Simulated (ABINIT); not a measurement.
# A GW chain in ABINIT: AlPO4 (I-4), part 2 of 3

Wanted: ground state, empty states, screening and self-energy for AlPO4 (I-4).

ABINIT 10.8.3; LDA and many-body steps on it, plane waves. Known limits of the many-body steps: not at the basis limit.

So far. Step 2 (Ground state): The gap is direct, at Γ.

### Step 3. Bands along the symmetry lines

Level of this step: DFT, LDA, plane waves, norm-conserving pseudopotentials (ABINIT).

Levels along a band path, at the cheap level, show where the edges lie and whether the meshes to come will hold them.

run.abi

```
acell 3*1.0 Angstrom
rprim 
  -2.510356154100 2.510356154100 3.689080783300
  2.510356154100 -2.510356154100 3.689080783300
  2.510356154100 2.510356154100 -3.689080783300
ntypat 3
znucl 13 15 8
natom 6
typat 1 2 3 3 3 3
xred 
  0.000000000000 0.000000000000 0.000000000000
  0.750000000000 0.250000000000 0.500000000000
  0.961978630000 0.598111740000 0.824924340000
  0.862945710000 0.038021370000 0.636133110000
  0.773187400000 0.137054290000 0.175075660000
  0.401888260000 0.226812600000 0.363866890000
pp_dirpath "pseudos"
pseudos "Al.upf, P.upf, O.upf"
ecut 36
iscf -2
irdden 1
kptopt 0
nkpt 76
kpt 
  0.00000000 0.00000000 0.00000000
  0.00000000 0.00000000 0.06250000
  0.00000000 0.00000000 0.12500000
  0.00000000 0.00000000 0.18750000
  0.00000000 0.00000000 0.25000000
  0.00000000 0.00000000 0.31250000
  0.00000000 0.00000000 0.37500000
  0.00000000 0.00000000 0.43750000
  0.00000000 0.00000000 0.50000000
  0.03125000 0.03125000 0.46875000
  0.06250000 0.06250000 0.43750000
  0.09375000 0.09375000 0.40625000
  0.12500000 0.12500000 0.37500000
  0.15625000 0.15625000 0.34375000
  0.18750000 0.18750000 0.31250000
  0.21875000 0.21875000 0.28125000
  0.25000000 0.25000000 0.25000000
  0.21875000 0.28125000 0.21875000
  0.18750000 0.31250000 0.18750000
  0.15625000 0.34375000 0.15625000
  0.12500000 0.37500000 0.12500000
  0.09375000 0.40625000 0.09375000
  0.06250000 0.43750000 0.06250000
  0.03125000 0.46875000 0.03125000
  0.00000000 0.50000000 0.00000000
  0.00000000 0.43750000 0.00000000
  0.00000000 0.37500000 0.00000000
  0.00000000 0.31250000 0.00000000
  0.00000000 0.25000000 0.00000000
  0.00000000 0.18750000 0.00000000
  0.00000000 0.12500000 0.00000000
  0.00000000 0.06250000 0.00000000
  0.00000000 0.00000000 0.00000000
  0.06250000 0.06250000 -0.06250000
  0.12500000 0.12500000 -0.12500000
  0.18750000 0.18750000 -0.18750000
  0.25000000 0.25000000 -0.25000000
  0.31250000 0.31250000 -0.31250000
  0.37500000 0.37500000 -0.37500000
  0.43750000 0.43750000 -0.43750000
  0.50000000 0.50000000 -0.50000000
  0.48322053 0.51677947 -0.48322053
  0.46644105 0.53355895 -0.46644105
  0.44966158 0.55033842 -0.44966158
  0.43288211 0.56711789 -0.43288211
  0.41610264 0.58389736 -0.41610264
  0.39932316 0.60067684 -0.39932316
  0.38254369 0.61745631 -0.38254369
  0.36576422 0.63423578 -0.36576422
  -0.36576422 0.36576422 0.36576422
  -0.32004369 0.32004369 0.32004369
  -0.27432316 0.27432316 0.27432316
  -0.22860264 0.22860264 0.22860264
  -0.18288211 0.18288211 0.18288211
  -0.13716158 0.13716158 0.13716158
  -0.09144105 0.09144105 0.09144105
  -0.04572053 0.04572053 0.04572053
  0.00000000 0.00000000 0.00000000
  0.00000000 0.00000000 0.50000000
  -0.02894106 0.02894106 0.50000000
  -0.05788211 0.05788211 0.50000000
  -0.08682317 0.08682317 0.50000000
  -0.11576422 0.11576422 0.50000000
  -0.14470528 0.14470528 0.50000000
  -0.17364634 0.17364634 0.50000000
  -0.20258739 0.20258739 0.50000000
  -0.23152845 0.23152845 0.50000000
  0.50000000 0.50000000 -0.23152845
  0.50000000 0.50000000 -0.26508739
  0.50000000 0.50000000 -0.29864634
  0.50000000 0.50000000 -0.33220528
  0.50000000 0.50000000 -0.36576422
  0.50000000 0.50000000 -0.39932317
  0.50000000 0.50000000 -0.43288211
  0.50000000 0.50000000 -0.46644106
  0.50000000 0.50000000 -0.50000000
istwfk *1
nband 28
nbdbuf 7
tolwfr 1e-07
nstep 50
prtwf 0
prtvol 0
indata_prefix "in"
outdata_prefix "out"
tmpdata_prefix "tmp"
```

The run is started by

```console
$ OMP_NUM_THREADS=1 mpirun -n 8 abinit run.abi > log
```

Numbers of over 12 decimals in the logs are rounded to 6 here.

Log:

```text
.Version 10.8.3 of ABINIT. v10.8.2 released Aug 2026.

 Symmetries : space group I-4 (# 82); Bravais tI (body-center tetrag.)
[... echo of the input left out ...]
== DATASET  1 ==================================================================
-   mpi_nproc: 8, omp_nthreads: 1 (-1 if OMP is not activated)

--- !DatasetInfo
iteration_state: {dtset: 1, }
dimensions: {natom: 6, nkpt: 76, mband: 28, nsppol: 1, nspinor: 1, nspden: 1, mpw: 6500, }
cutoff_energies: {ecut:  36.0, pawecutdg:  -1.0, }
electrons: {nelect:   3.20000000E+01, charge:   0.00000000E+00, occopt:   1.00000000E+00, tsmear:   1.00000000E-02, }

 Real(R)+Recip(G) space primitive vectors, cartesian coordinates (Bohr,Bohr^-1):
 R(1)= -4.7438856  4.7438856  6.9713523  G(1)=  0.0000000  0.1053988  0.0717221
 R(2)=  4.7438856 -4.7438856  6.9713523  G(2)=  0.1053988  0.0000000  0.0717221
 R(3)=  4.7438856  4.7438856 -6.9713523  G(3)=  0.1053988  0.1053988  0.0000000
 Unit cell volume ucvol=  6.2754582E+02 bohr^3
 Angles (23,13,12)=  1.21277272E+02  1.21277272E+02  8.78015798E+01 degrees

 getcut: wavevector=  0.0000  0.0000  0.0000  ngfft=  54  54  54
         ecut(hartree)=     36.000   => boxcut(ratio)=   2.06643

--- Pseudopotential description ------------------------------------------------
- Al Generated using ONCVPSP code by D. R. Hamann
- 13.00000   3.00000  180309                  znucl, zion, pspdat
12 -1012 2 -1 1854                            pspcod,pspxc,lmax,lloc,mmax
     nproj     2     2     2
  pspatm : epsatm=    0.57439143
         --- l  ekb(1:nproj) -->
             0    5.725870    0.726131
             1    6.190420    0.914022
             2   -4.229503   -0.925599
 pspatm: atomic psp has been read  and splines computed

- P Generated using ONCVPSP code by D. R. Hamann
- 15.00000   5.00000  180309                  znucl, zion, pspdat
12 -1012 2 -1 1298                            pspcod,pspxc,lmax,lloc,mmax
     nproj     2     2     2
  pspatm : epsatm=    7.03163270
         --- l  ekb(1:nproj) -->
[...]
pspatm: atomic psp has been read  and splines computed

- O Generated using ONCVPSP code by D. R. Hamann
-  8.00000   6.00000  201201                  znucl, zion, pspdat
12 -1012 2 -1 926                             pspcod,pspxc,lmax,lloc,mmax
     nproj     2     2     1
  pspatm : epsatm=    6.27558587
         --- l  ekb(1:nproj) -->
[...]
2   -1.033686
 pspatm: atomic psp has been read  and splines computed

--------------------------------------------------------------------------------

================================================================================
 prteigrs : about to open file out_EIG
 Non-SCF case, kpt    1 (  0.00000  0.00000  0.00000), residuals and eigenvalues=
  7.67E-08  2.90E-08  5.81E-08  2.75E-08  9.86E-08  4.06E-08  6.95E-08  5.56E-08
[...]
Non-SCF case, kpt   75 (  0.50000  0.50000 -0.46644), residuals and eigenvalues=
[...]
Non-SCF case, kpt   76 (  0.50000  0.50000 -0.50000), residuals and eigenvalues=
[...]
-1.2384E-01 -7.8672E-02 -5.6899E-02 -5.6899E-02  2.5879E-01  2.7743E-01
  3.1979E-01  3.1979E-01  3.5542E-01  3.7280E-01  4.0543E-01  4.0543E-01
[...]
--- !ResultsGS
iteration_state: {dtset: 1, }
comment   : Summary of ground state results
lattice_vectors:
- [ -4.7438856,   4.7438856,   6.9713523, ]
- [  4.7438856,  -4.7438856,   6.9713523, ]
- [  4.7438856,   4.7438856,  -6.9713523, ]
lattice_lengths: [   9.67516,    9.67516,    9.67516, ]
lattice_angles: [121.277, 121.277,  87.802, ] # degrees, (23, 13, 12)
lattice_volume:   6.2754582E+02
convergence: {deltae:  0.000E+00, res2:  0.000E+00, residm:  9.999E-08, diffor:  0.000E+00, }
etotal    :  -7.56251154E+01
entropy   :   0.00000000E+00
fermie    :  -4.68312555E-02
cartesian_stress_tensor: null
pressure_GPa: null
xred      :
- [  0.0000E+00,   0.0000E+00,   0.0000E+00, Al]
- [  7.5000E-01,   2.5000E-01,   5.0000E-01,  P]
- [  9.6198E-01,   5.9811E-01,   8.2492E-01,  O]
- [  8.6295E-01,   3.8021E-02,   6.3613E-01,  O]
- [  7.7319E-01,   1.3705E-01,   1.7508E-01,  O]
- [  4.0189E-01,   2.2681E-01,   3.6387E-01,  O]
cartesian_forces: null
force_length_stats: {min: null, max: null, mean: null, }

 Integrated electronic density in atomic spheres:
 ------------------------------------------------
 Atom  Sphere_radius  Integrated_density
[...]
================================================================================

 ----iterations are completed or convergence reached----

 Mean square residual over all n,k,spin=   57.985E-09; max=  99.991E-09
 reduced coordinates (array xred) for    6 atoms
[...]
0.773187400000      0.137054290000      0.175075660000
       0.401888260000      0.226812600000      0.363866890000

 cartesian coordinates (angstrom) at end:
[...]
length scales=  1.889726125908  1.889726125908  1.889726125908 bohr
              =  1.000000000000  1.000000000000  1.000000000000 angstroms
 prteigrs : about to open file out_EIG
 Eigenvalues (hartree) for nkpt=  76  k points:
 kpt#   1, nband= 28, wtk=  1.00000, kpt=  0.0000  0.0000  0.0000 (reduced coord)
[...]
kpt#   2, nband= 28, wtk=  1.00000, kpt=  0.0000  0.0000  0.0625 (reduced coord)
[...]
kpt#   3, nband= 28, wtk=  1.00000, kpt=  0.0000  0.0000  0.1250 (reduced coord)
[...]
kpt#  75, nband= 28, wtk=  1.00000, kpt=  0.5000  0.5000 -0.4664 (reduced coord)
[...]
0.41137    0.41700    0.49269    0.50569
 kpt#  76, nband= 28, wtk=  1.00000, kpt=  0.5000  0.5000 -0.5000 (reduced coord)
[...]
-0.14767   -0.14105   -0.12825   -0.12825   -0.12384   -0.07867   -0.05690   -0.05690
   0.25879    0.27743    0.31979    0.31979    0.35542    0.37280    0.40543    0.40543
   0.40872    0.41352    0.49312    0.50676

== END DATASET(S) ==============================================================
================================================================================

 -outvars: echo values of variables after computation  --------
            nband          28
             nkpt          76
          spgroup          82
 [... the other variables as echoed above ...]

 Calculation completed.
```

Run time: 33 s. Hardware: 8 MPI ranks of Arm Neoverse V2, shared host; peak memory 0.78 GiB; 4.4 min of CPU time.

This step gave:

```
gap                        : 5.674 eV
k of the valence top       : 0, 0, 0
k of the conduction bottom : 0, 0, 0
least direct gap           : 5.674 eV
```

The gap is 5.674 eV, as in the run before at this level.

The electronic bands at the labelled points (eV, zero at the top of the highest filled band):

| point | band 13 | band 14 | band 15 | band 16 | band 17 | band 18 | band 19 | band 20 |
| --- | --- | --- | --- | --- | --- | --- | --- | --- |
| Γ | -1.74 | -0.57 | 0.00 | 0.00 | 5.67 | 8.65 | 10.23 | 10.23 |
| halfway | -1.80 | -0.52 | -0.16 | -0.12 | 6.79 | 9.17 | 9.43 | 9.99 |
| X | -1.59 | -0.55 | -0.30 | -0.29 | 8.45 | 9.04 | 9.84 | 9.89 |
| halfway | -1.59 | -0.56 | -0.33 | -0.32 | 8.55 | 9.10 | 9.53 | 9.74 |
| P | -1.58 | -0.59 | -0.37 | -0.34 | 8.74 | 9.18 | 9.20 | 9.56 |
| halfway | -1.67 | -0.67 | -0.40 | -0.16 | 8.35 | 8.60 | 9.43 | 9.82 |
| N | -1.73 | -0.63 | -0.38 | -0.12 | 7.92 | 8.45 | 9.52 | 9.91 |
| halfway | -1.75 | -0.57 | -0.16 | -0.08 | 6.50 | 8.99 | 9.55 | 10.16 |
| Γ | -1.74 | -0.57 | 0.00 | 0.00 | 5.67 | 8.65 | 10.23 | 10.23 |
| halfway | -1.97 | -0.66 | -0.16 | -0.16 | 6.72 | 8.88 | 10.05 | 10.05 |
| M | -2.10 | -0.87 | -0.27 | -0.27 | 8.32 | 8.82 | 9.98 | 9.98 |
| halfway | -1.94 | -0.85 | -0.33 | -0.26 | 8.42 | 8.90 | 9.68 | 9.95 |
| S | -1.71 | -0.78 | -0.46 | -0.23 | 8.69 | 8.99 | 9.15 | 9.87 |
| jump to S0 | -1.71 | -0.78 | -0.46 | -0.23 | 8.69 | 8.99 | 9.15 | 9.87 |
| halfway | -1.70 | -0.55 | -0.28 | -0.09 | 6.84 | 9.25 | 9.38 | 10.13 |
| Γ | -1.74 | -0.57 | 0.00 | 0.00 | 5.67 | 8.65 | 10.23 | 10.23 |
| jump to X | -1.59 | -0.55 | -0.30 | -0.29 | 8.45 | 9.04 | 9.84 | 9.89 |
| halfway | -1.59 | -0.55 | -0.39 | -0.29 | 8.58 | 9.10 | 9.61 | 10.03 |
| R | -1.63 | -0.67 | -0.41 | -0.33 | 8.86 | 9.17 | 9.37 | 9.50 |
| jump to G | -1.63 | -0.67 | -0.41 | -0.33 | 8.86 | 9.17 | 9.37 | 9.50 |
| halfway | -1.84 | -0.82 | -0.32 | -0.31 | 8.52 | 8.98 | 9.63 | 9.76 |
| M | -2.10 | -0.87 | -0.27 | -0.27 | 8.32 | 8.82 | 9.98 | 9.98 |

### Step 4. Empty states on the mesh, 4×4×4 mesh, 382 bands

The sums over transitions need many empty states on a uniform mesh; this step solves for them.

run.abi

```
acell 3*1.0 Angstrom
rprim 
  -2.510356154100 2.510356154100 3.689080783300
  2.510356154100 -2.510356154100 3.689080783300
  2.510356154100 2.510356154100 -3.689080783300
ntypat 3
znucl 13 15 8
natom 6
typat 1 2 3 3 3 3
xred 
  0.000000000000 0.000000000000 0.000000000000
  0.750000000000 0.250000000000 0.500000000000
  0.961978630000 0.598111740000 0.824924340000
  0.862945710000 0.038021370000 0.636133110000
  0.773187400000 0.137054290000 0.175075660000
  0.401888260000 0.226812600000 0.363866890000
pp_dirpath "pseudos"
pseudos "Al.upf, P.upf, O.upf"
ecut 36
ngkpt 4 4 4
nshiftk 1
shiftk 0 0 0
kptopt 1
chksymbreak 0
iscf -2
irdden 1
istwfk *1
nband 382
nbdbuf 34
tolwfr 1e-09
nstep 60
prtvol 0
indata_prefix "in"
outdata_prefix "out"
tmpdata_prefix "tmp"
```

Log:

```text
.Version 10.8.3 of ABINIT. v10.8.2 released Aug 2026.

 Symmetries : space group I-4 (# 82); Bravais tI (body-center tetrag.)
[... echo of the input left out ...]
== DATASET  1 ==================================================================
-   mpi_nproc: 8, omp_nthreads: 1 (-1 if OMP is not activated)

--- !DatasetInfo
iteration_state: {dtset: 1, }
dimensions: {natom: 6, nkpt: 14, mband: 382, nsppol: 1, nspinor: 1, nspden: 1, mpw: 6498, }
cutoff_energies: {ecut:  36.0, pawecutdg:  -1.0, }
electrons: {nelect:   3.20000000E+01, charge:   0.00000000E+00, occopt:   1.00000000E+00, tsmear:   1.00000000E-02, }

 Real(R)+Recip(G) space primitive vectors, cartesian coordinates (Bohr,Bohr^-1):
 R(1)= -4.7438856  4.7438856  6.9713523  G(1)=  0.0000000  0.1053988  0.0717221
 R(2)=  4.7438856 -4.7438856  6.9713523  G(2)=  0.1053988  0.0000000  0.0717221
 R(3)=  4.7438856  4.7438856 -6.9713523  G(3)=  0.1053988  0.1053988  0.0000000
 Unit cell volume ucvol=  6.2754582E+02 bohr^3
 Angles (23,13,12)=  1.21277272E+02  1.21277272E+02  8.78015798E+01 degrees

 getcut: wavevector=  0.0000  0.0000  0.0000  ngfft=  54  54  54
         ecut(hartree)=     36.000   => boxcut(ratio)=   2.06643

--- Pseudopotential description ------------------------------------------------
- Al Generated using ONCVPSP code by D. R. Hamann
- 13.00000   3.00000  180309                  znucl, zion, pspdat
12 -1012 2 -1 1854                            pspcod,pspxc,lmax,lloc,mmax
     nproj     2     2     2
  pspatm : epsatm=    0.57439143
         --- l  ekb(1:nproj) -->
             0    5.725870    0.726131
             1    6.190420    0.914022
             2   -4.229503   -0.925599
 pspatm: atomic psp has been read  and splines computed

- P Generated using ONCVPSP code by D. R. Hamann
- 15.00000   5.00000  180309                  znucl, zion, pspdat
12 -1012 2 -1 1298                            pspcod,pspxc,lmax,lloc,mmax
     nproj     2     2     2
  pspatm : epsatm=    7.03163270
         --- l  ekb(1:nproj) -->
[...]
pspatm: atomic psp has been read  and splines computed

- O Generated using ONCVPSP code by D. R. Hamann
-  8.00000   6.00000  201201                  znucl, zion, pspdat
12 -1012 2 -1 926                             pspcod,pspxc,lmax,lloc,mmax
     nproj     2     2     1
  pspatm : epsatm=    6.27558587
         --- l  ekb(1:nproj) -->
[...]
2   -1.033686
 pspatm: atomic psp has been read  and splines computed

--------------------------------------------------------------------------------

================================================================================
 prteigrs : about to open file out_EIG
 Non-SCF case, kpt    1 (  0.00000  0.00000  0.00000), residuals and eigenvalues=
  5.23E-11  5.91E-11  2.97E-10  6.20E-10  5.82E-11  8.84E-11  7.77E-11  5.60E-11
  5.73E-11  6.96E-11  7.50E-11  6.97E-11  7.47E-11  7.35E-11  8.67E-11  7.67E-11
  2.33E-10  6.78E-10  3.63E-11  8.52E-10  5.85E-11  2.22E-11  4.91E-11  8.74E-10
[...]
1.93E-04  6.88E-04  1.53E-03  4.47E-04  1.66E-03  5.58E-03
 -7.8131E-01 -6.7658E-01 -6.7658E-01 -6.7439E-01 -3.8125E-01 -2.5715E-01
 -2.5715E-01 -2.4856E-01 -1.4400E-01 -1.3045E-01 -1.1265E-01 -1.1265E-01
[...]
5.0788E+00  5.0943E+00  5.1019E+00  5.1021E+00  5.1241E+00  5.1601E+00
  5.1681E+00  5.1715E+00  5.1750E+00  5.2007E+00
 prteigrs : prtvol=0 or 1, do not print more k-points.

--- !ResultsGS
iteration_state: {dtset: 1, }
comment   : Summary of ground state results
lattice_vectors:
- [ -4.7438856,   4.7438856,   6.9713523, ]
- [  4.7438856,  -4.7438856,   6.9713523, ]
- [  4.7438856,   4.7438856,  -6.9713523, ]
lattice_lengths: [   9.67516,    9.67516,    9.67516, ]
lattice_angles: [121.277, 121.277,  87.802, ] # degrees, (23, 13, 12)
lattice_volume:   6.2754582E+02
convergence: {deltae:  0.000E+00, res2:  0.000E+00, residm:  9.969E-10, diffor:  0.000E+00, }
etotal    :  -7.56251154E+01
entropy   :   0.00000000E+00
fermie    :  -4.68312555E-02
cartesian_stress_tensor: null
pressure_GPa: null
xred      :
- [  0.0000E+00,   0.0000E+00,   0.0000E+00, Al]
- [  7.5000E-01,   2.5000E-01,   5.0000E-01,  P]
- [  9.6198E-01,   5.9811E-01,   8.2492E-01,  O]
- [  8.6295E-01,   3.8021E-02,   6.3613E-01,  O]
- [  7.7319E-01,   1.3705E-01,   1.7508E-01,  O]
- [  4.0189E-01,   2.2681E-01,   3.6387E-01,  O]
cartesian_forces: null
force_length_stats: {min: null, max: null, mean: null, }

 Integrated electronic density in atomic spheres:
 ------------------------------------------------
 Atom  Sphere_radius  Integrated_density
[...]
================================================================================

 ----iterations are completed or convergence reached----

 Mean square residual over all n,k,spin=   31.568E-11; max=  99.690E-11
 reduced coordinates (array xred) for    6 atoms
[...]
0.773187400000      0.137054290000      0.175075660000
       0.401888260000      0.226812600000      0.363866890000

 cartesian coordinates (angstrom) at end:
    1      0.000000     0.000000     0.000000
    2     -0.000000     2.510356     1.844540
    3      1.157418     2.984289     2.712087
    4     -0.473933     3.667775     0.976994
    5     -1.157418     2.036423     2.712087
    6      0.473933     1.352938     0.976994
 length scales=  1.889726125908  1.889726125908  1.889726125908 bohr
              =  1.000000000000  1.000000000000  1.000000000000 angstroms
 prteigrs : about to open file out_EIG
 Eigenvalues (hartree) for nkpt=  14  k points:
 kpt#   1, nband=382, wtk=  0.01563, kpt=  0.0000  0.0000  0.0000 (reduced coord)
[...]
4.93569    4.96863    4.96863    4.99387    5.00469    5.00469    5.00919    5.03334
   5.03455    5.03455    5.06333    5.07395    5.07884    5.09433    5.10194    5.10210
   5.12409    5.16012    5.16808    5.17154    5.17503    5.20073
 prteigrs : prtvol=0 or 1, do not print more k-points.

== END DATASET(S) ==============================================================
================================================================================

 -outvars: echo values of variables after computation  --------
            nband         382
             nkpt          14
          spgroup          82
 [... the other variables as echoed above ...]

 Calculation completed.
```

The job ended after 4.5 min (8 MPI ranks; peak memory 1.2 GiB).

This step gave:

```
gap                                                           : 5.674 eV
k of the valence top                                          : 0, 0, 0
k of the conduction bottom                                    : 0, 0, 0
least direct gap                                              : 5.674 eV
k points computed                                             : 14
lowest point of the top converged band, above the valence top : 129.2388 eV
```

On this mesh the gap is 5.674 eV.

(Continued in part 3 of 3.)

[Paths, hosts, dates, memory and timing lines, banners, echoed tables and standing remarks are left out of the program output.]

[Logs are printed without paths, hosts, clocks, repeated set-up lines and the standing remarks that a program may print on its own settings, such as how far it seeks lower states.]

[Runs of the session that timed out or met a known fault of the program may be left out.]

[Hosts, paths, dates, database ids (printed as entryN), source tags and the programs' standing remarks are cut or masked in the printed files.]

[G0W0 gaps are taken among the corrected bands and points alone; a level outside them can change the order at an edge.]

[Where the unnamed code stands beside ABINIT at settings called matched, ABINIT's density can come from a denser mesh and the files from another edition; pairs whose starting gaps differed by over 0.03 eV were left out, so agreement reads better than it is.]
